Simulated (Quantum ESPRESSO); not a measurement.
## FeI2: magnetism against volume

Aim: follow moments and order energies of FeI2 with volume.

Calculated with Quantum ESPRESSO 7.5; PBE; plane waves with GBRV 1.5 PBE potentials, no spin-orbit coupling.

This is a report of a sequence of runs, with most program output left out.

The database entry behind the starting cell has ideal inner coordinates that were not refined, so it need not match the best structure at ambient conditions.

**1. The starting structure**

The structure is trigonal, space group P-3m1 (No. 164). Conventional cell: a = 4.040 Å, b = 4.040 Å, c = 6.750 Å, α = 90.00°, β = 90.00°, γ = 120.00°. Nearest to Fe lie 6 I at 2.88 Å. Nearest to I lie 3 Fe at 2.88 Å. Farther neighbours and most contacts between anions are not listed.

The cell comes from the Crystallography Open Database.

**2. Volume 0.8, ferro +**

All lengths scale alike; the factor is that of the volume. Atoms keep their fractional places. Seeded atoms are those given a starting moment.

Input file pw.in:

```
&CONTROL
  calculation = 'scf'
  prefix = 'pwscf'
  outdir = './tmp'
  pseudo_dir = './pseudo'
  disk_io = 'nowf'
  tprnfor = .true.
  tstress = .true.
/
&SYSTEM
  ibrav = 0
  celldm(1) = 8
  nat = 3
  ntyp = 2
  ecutwfc = 40
  ecutrho = 280
  nbnd = 24
  occupations = 'smearing'
  smearing = 'fd'
  degauss = 0.00999582
  nspin = 2
  starting_magnetization(1) = 0.25
  starting_magnetization(2) = 0
/
&ELECTRONS
  conv_thr = 6d-09
  electron_maxstep = 150
  mixing_beta = 0.3
/
ATOMIC_SPECIES
Fe     55.8450 fe_pbe_v1.5.uspp.F.UPF
I     126.9045 i_pbe_v1.uspp.F.UPF
CELL_PARAMETERS alat
   0.8859044995438    0.0000000000000    0.0000000000000
  -0.4429522497719    0.7672158019351    0.0000000000000
   0.0000000000000    0.0000000000000    1.4801622207727
ATOMIC_POSITIONS crystal
Fe      0.0000000000    0.0000000000    0.0000000000
I       0.3333333333    0.6666666667    0.2500000000
I       0.6666666667    0.3333333333    0.7500000000
K_POINTS automatic
6 6 6 0 0 0
```

On the command line:

```
$ OMP_NUM_THREADS=1 mpirun -n 2 pw.x -nk 2 -in pw.in > pw.out
```

Elapsed: 57 s, on 2 MPI ranks of Arm Neoverse V1, shared host; peak memory 0.32 GiB.

Spin moment in the atom's sphere by atom:

```
atom  spin moment in the atom's sphere (μB)
 Fe1                                   3.16
  I2                                   0.14
  I3                                   0.14
```

Numbers from this step:

* smearing term TS: 0.2000 eV
* pressure: 9.610 GPa
* magnetization: 3.699 μB
* absolute magnetization: 3.724 μB
* final state: ferromagnetic

**3. Volume 0.8, no spin polarisation**

Edit pw.in of step 2 so:

```diff
@@ -16,3 +16,3 @@
   ecutrho = 280
-  nbnd = 24
+  nbnd = 22
   occupations = 'smearing'
@@ -20,5 +20,2 @@
   degauss = 0.00999582
-  nspin = 2
-  starting_magnetization(1) = 0.25
-  starting_magnetization(2) = 0
 /
```

The job ended after 26 s (2 MPI ranks; peak memory 0.27 GiB; 52 s of CPU time).

This step gave:

* smearing term TS: 0.1809 eV
* pressure: 0.5954 GPa
* final state: non-magnetic (no spin polarisation)

**4. Volume 1.16, ferro +**

Edit pw.in of step 3 so:

```diff
@@ -16,3 +16,3 @@
   ecutrho = 280
-  nbnd = 22
+  nbnd = 24
   occupations = 'smearing'
@@ -20,2 +20,5 @@
   degauss = 0.00999582
+  nspin = 2
+  starting_magnetization(1) = 0.25
+  starting_magnetization(2) = 0
 /
@@ -30,5 +33,5 @@
 CELL_PARAMETERS alat
-   0.8859044995438    0.0000000000000    0.0000000000000
-  -0.4429522497719    0.7672158019351    0.0000000000000
-   0.0000000000000    0.0000000000000    1.4801622207727
+   1.0027120673164    0.0000000000000    0.0000000000000
+  -0.5013560336594    0.8683741229797    0.0000000000000
+   0.0000000000000    0.0000000000000    1.6753233798011
 ATOMIC_POSITIONS crystal
```

Wall time 1.9 min (2 MPI ranks); peak memory 0.41 GiB; 3.6 min of CPU time.

Numbers from this step:

```
smearing term TS       : 0.2028 eV
pressure               : -4.277 GPa
magnetization          : 3.998 μB
absolute magnetization : 4.013 μB
final state            : ferromagnetic
largest moment         : 3.562 μB
```

**5. The series**

The runs not shown differ from these in the moved quantity alone.

States, by row:

| volume | ferro + | no spin polarisation |
| --- | --- | --- |
| 0.8 | ferromagnetic | non-magnetic |
| 0.86 | ferromagnetic | non-magnetic |
| 0.92 | ferromagnetic | non-magnetic |
| 0.96 | ferromagnetic | non-magnetic |
| 1 | ferromagnetic | non-magnetic |
| 1.05 | ferromagnetic | non-magnetic |
| 1.1 | ferromagnetic | non-magnetic |
| 1.16 | ferromagnetic | non-magnetic |

Largest site moment, ferro + against volume:

| volume (factor) | largest site moment, ferro + (μB) |
| --- | --- |
| 0.800 | 3.16 |
| 0.860 | 3.33 |
| 0.920 | 3.41 |
| 0.960 | 3.45 |
| 1.000 | 3.48 |
| 1.050 | 3.51 |
| 1.100 | 3.54 |
| 1.160 | 3.56 |

Table of energy less that of the parallel start, no spin polarisation by volume:

```csv
volume (factor),"energy less that of the parallel start, no spin polarisation (meV a seeded atom)"
0.800,428
0.860,735
0.920,1004
0.960,1159
1.000,1296
1.050,1446
1.100,1574
1.160,1704
```

Energy over the lowest against volume; values in meV an atom:

```
volume (factor)  ferro +  no spin polarisation
          0.800      141                   283
          0.860     52.2                   297
          0.920     9.00                   344
          0.960        0                   386
          1.000     3.15                   435
          1.050     20.7                   503
          1.100     49.7                   574
          1.160     95.6                   664
```

**6. Results**

```
moment, parallel start       : 3.16 to 3.56 μB
states met from these starts : ferromagnetic
```

The moment of the parallel start goes from 3.16 μB at 0.8 to 3.56 μB at 1.16. The net moment of the cell goes from 3.70 to 4.00 μB. The radius of the spheres follows the nearest distance, so part of the change of the site moments is the spheres'. Only a parallel start was run beside the spinless one, so opposed or spiral orders, which may lie lower, are not probed. Energies are free energies at an electronic temperature of 1580 K, which lowers moments and differences where the moments are itinerant. The smearing term is large for its width, so states at the Fermi level are partly filled: at this level the cell is a metal or has a gap of a few widths at most.

[Logs and program files are shortened in this print: banners, set-up blocks, solver, clock and traceback lines can be left out without a mark of their own.]

[Logs are printed without paths, hosts, clocks, repeated set-up lines and the standing remarks that a program may print on its own settings, such as how far it seeks lower states.]

[Hosts, paths, dates, database ids (printed as entryN), source tags and the programs' standing remarks are cut or masked in the printed files.]

[Where a cell is said to come from a database of computed structures, the database is the Materials Project.]
